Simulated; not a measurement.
# CsSnBr3 (Pm-3m): how G0W0 depends on its starting point

How much of the starting functional survives in the G0W0 gap of CsSnBr3 (Pm-3m)?

Calculated with an electronic-structure code; G0W0 on several functionals, plane waves, PAW.

Report form: the programs' logs are mostly left out.

In doubt: masses and optical values from hybrid runs of this build are listed as unsure (step 4), which bears on the screening that GW takes from such a start.

## 1. The structure

It takes space group Pm-3m (No. 221, cubic). The conventional cell has a = 5.839 Å, b = 5.839 Å, c = 5.839 Å, α = 90.00°, β = 90.00°, γ = 90.00°. Nearest to Cs lie 12 Br at 4.13 Å. Nearest to Sn lie 6 Br at 2.92 Å. Br has 2 Sn at 2.92 Å and 4 Cs at 4.13 Å nearest. Farther neighbours and most contacts between anions are not listed.

The cell and positions are those that the Materials Project relaxed with its own functionals (PBE, PBE+U or r2SCAN), kept fixed. Spin-orbit coupling is left out unless a step names it. The default PAW set here is soft_2. Its files were made with PBE.

## 2. G0W0 on LDA

Now the one-shot GW correction: screening in the RPA, then the self-energy of the levels asked for.

This step: G0W0 on LDA, plane waves, PAW.

File input.yaml:

```yaml
crystal:
  lattice:
    - [5.83900561, 0.0, 0.0]
    - [0.0, 5.83900561, 0.0]
    - [0.0, 0.0, 5.83900561]
  atoms:
    - { symbol: Cs, position: [0.0, 0.0, 0.0] }
    - { symbol: Sn, position: [0.5, 0.5, 0.5] }
    - { symbol: Br, position: [0.5, 0.0, 0.5] }
    - { symbol: Br, position: [0.5, 0.5, 0.0] }
    - { symbol: Br, position: [0.0, 0.5, 0.5] }
kpoints:
  mp_grid: { grid: [4, 4, 4] }
hamiltonian:
  xc: lda
scf:
  occupations: { method: fixed }
gw:
  n_empty_bands: 1091
  ecut_chi: 180.0
  qp_bands: [v2, c2]
  qp_kpoints: band_edges
  screening: { model: contour_deformation }
```

Command:

```bash
> dft run input.yaml --threads 3 --pin off --max-ram 92160MiB --backend cuda --events-out ev --progress --plain --runs-dir out --devices 1 --max-vram 13GiB  # rebuilt from the run's record
```

Wall time 36 s (1 × NVIDIA H100 80GB HBM3 (shared by 6 runs) with 3 threads of AMD EPYC 7R13 (Zen 3), shared host); peak memory 4.2 GiB.

Numbers from this step:

| Quantity | Value |
| --- | --- |
| bands summed | 1113 |
| RPA ε∞ on this mesh (eigenvalues) | 32.23, 32.23, 32.23 |
| plane waves in the screening matrix | 1045 |
| q-points in the mesh | 64 |
| G0W0 gap on the mesh | 1.099 eV |
| k of the valence top | -0.5, -0.5, -0.5 |
| k of the conduction bottom | -0.5, -0.5, -0.5 |
| starting gap on the mesh | 0.4293 eV |
| Z at the valence top | 0.7144 |
| Z at the conduction bottom | 0.7250 |
| least direct G0W0 gap on the computed points | 1.099 eV |

The gap on the mesh goes from 0.43 eV to 1.10 eV, a correction of +0.67 eV. Between the two edge states, bare exchange in place of the xc potential would open the gap by 4.38 eV, and correlation takes back 3.71 eV.

## 3. G0W0 on PBE

The same correction from a different start measures what one shot leaves open.

This step: G0W0 on PBE, plane waves, PAW.

Changes to input.yaml since step 2:

```diff
@@ -14,3 +14,3 @@
 hamiltonian:
-  xc: lda
+  xc: pbe
 scf:
```

The job ended after 34 s (1 × NVIDIA H100 80GB HBM3 (shared by 6 runs) with 3 threads; peak memory 4.3 GiB).

Numbers from this step:

- bands summed: 1113
- RPA ε∞ on this mesh (eigenvalues): 23.59, 23.59, 23.59
- plane waves in the screening matrix: 1045
- q-points in the mesh: 64
- G0W0 gap on the mesh: 1.135 eV
- k of the valence top: -0.5, -0.5, -0.5
- k of the conduction bottom: -0.5, -0.5, -0.5
- starting gap on the mesh: 0.4967 eV
- Z at the valence top: 0.7188
- Z at the conduction bottom: 0.7283
- least direct G0W0 gap on the computed points: 1.135 eV

Against the run with 4×4×4 mesh, 1091 empty bands, screening to 180 eV on LDA, the gap moves by +0.04 eV, while the start moved by +0.07 eV.

## 4. G0W0 on HSE06

This step: G0W0 on HSE06, plane waves, PAW.

Changes to input.yaml since step 3:

```diff
@@ -14,3 +14,3 @@
 hamiltonian:
-  xc: pbe
+  xc: hse06
 scf:
```

The job ended after 2.7 min (1 × NVIDIA H100 80GB HBM3 (shared by 6 runs) with 3 threads; peak memory 4.3 GiB).

This step gave:

```
bands summed                                 : 1113
RPA ε∞ on this mesh (eigenvalues)            : 8.712, 8.712, 8.712
plane waves in the screening matrix          : 1045
G0W0 gap on the mesh                         : 1.490 eV
k of the valence top                         : -0.5, -0.5, -0.5
k of the conduction bottom                   : -0.5, -0.5, -0.5
starting gap on the mesh                     : 0.9331 eV
least direct G0W0 gap on the computed points : 1.490 eV
```

Against the run with 4×4×4 mesh, 1091 empty bands, screening to 180 eV on PBE, the gap moves by +0.35 eV, while the start moved by +0.44 eV.

## 5. Side by side

All on the 4×4×4 mesh with 1091 empty bands and screening to 180 eV. Times are wall times on 1 × NVIDIA H100 80GB HBM3 (shared by 6 runs) with 3 threads of AMD EPYC 7R13 (Zen 3), shared host, good to a factor of about two.

```csv
start,starting gap (eV),shift (eV),G0W0 gap (eV),RPA ε∞ (harmonic mean),"Z (valence, conduction)",time
LDA,0.43,+0.67,1.10,32.23,"0.71, 0.73",36 s
PBE,0.50,+0.64,1.14,23.59,"0.72, 0.73",34 s
HSE06,0.93,+0.56,1.49,8.71,"0.76, 0.77",2.7 min
```

The parts of the quasiparticle energy at the two band edges (eV; QP = start + Σx + Σc − Vxc):

```csv
run,edge,start,Σx,Σc,Vxc,Z,QP
LDA,valence top,4.13,-18.10,0.06,-17.72,0.71,3.81
LDA,conduction bottom,4.56,-8.02,-3.65,-12.02,0.72,4.91
PBE,valence top,4.54,-18.06,0.15,-17.33,0.72,3.96
PBE,conduction bottom,5.04,-7.97,-3.52,-11.55,0.73,5.10
HSE06,valence top,4.30,-18.01,0.04,-17.43,0.76,3.77
HSE06,conduction bottom,5.23,-7.74,-3.40,-11.17,0.77,5.26
```

For a hybrid start, Vxc holds its share of exact exchange.

## 6. Summary of results

* G0W0@LDA: 1.10 eV (start 0.43 eV)
* G0W0@PBE: 1.14 eV (start 0.50 eV)
* G0W0@HSE06: 1.49 eV (start 0.93 eV)
* known limits: not at the basis limit; mesh may overstate the screening; no spin-orbit coupling; coarse k mesh

What this shows: The starting gaps span 0.50 eV and the G0W0 gaps 0.39 eV. Between LDA and HSE06, 0.39 eV of the 0.50 eV survives, 78 %. The smallest correction, +0.56 eV, is on HSE06, the start nearest to reproducing itself. Bands and cutoff are finite, so the gap is not at the basis limit. The miss can reach some tenths of an eV and take either sign; the mesh is an error of its own. The 4×4×4 mesh is coarse for this cell (its supercell is 23 Å along the shortest edge). The RPA ε∞ on it, from the LDA start, is 32.23; such meshes misread the long-range screening, most where the gap is narrow. This is the ideal cubic cell; many perovskites, halides above all, are cubic only on average, and local tilts or off-centring can widen the gap. For the LDA start: The RPA ε∞ on this mesh reaches over 25; with a narrow direct gap a coarse mesh can overstate it, and the correction is then too small. The many-body steps are scalar-relativistic: spin-orbit coupling is not in them.

[Paths, hosts, dates, memory and timing lines, banners, echoed tables and standing remarks are left out of the program output.]

[Logs are printed without paths, hosts, clocks, repeated set-up lines and the standing remarks that a program may print on its own settings, such as how far it seeks lower states.]

[Runs of the session that timed out or met a known fault of the program may be left out.]

[Cells called generated may have been cut or substituted from an entry of the Crystallography Open Database or the Materials Project.]

[Hosts, paths, dates, database ids (printed as entryN), source tags and the programs' standing remarks are cut or masked in the printed files.]
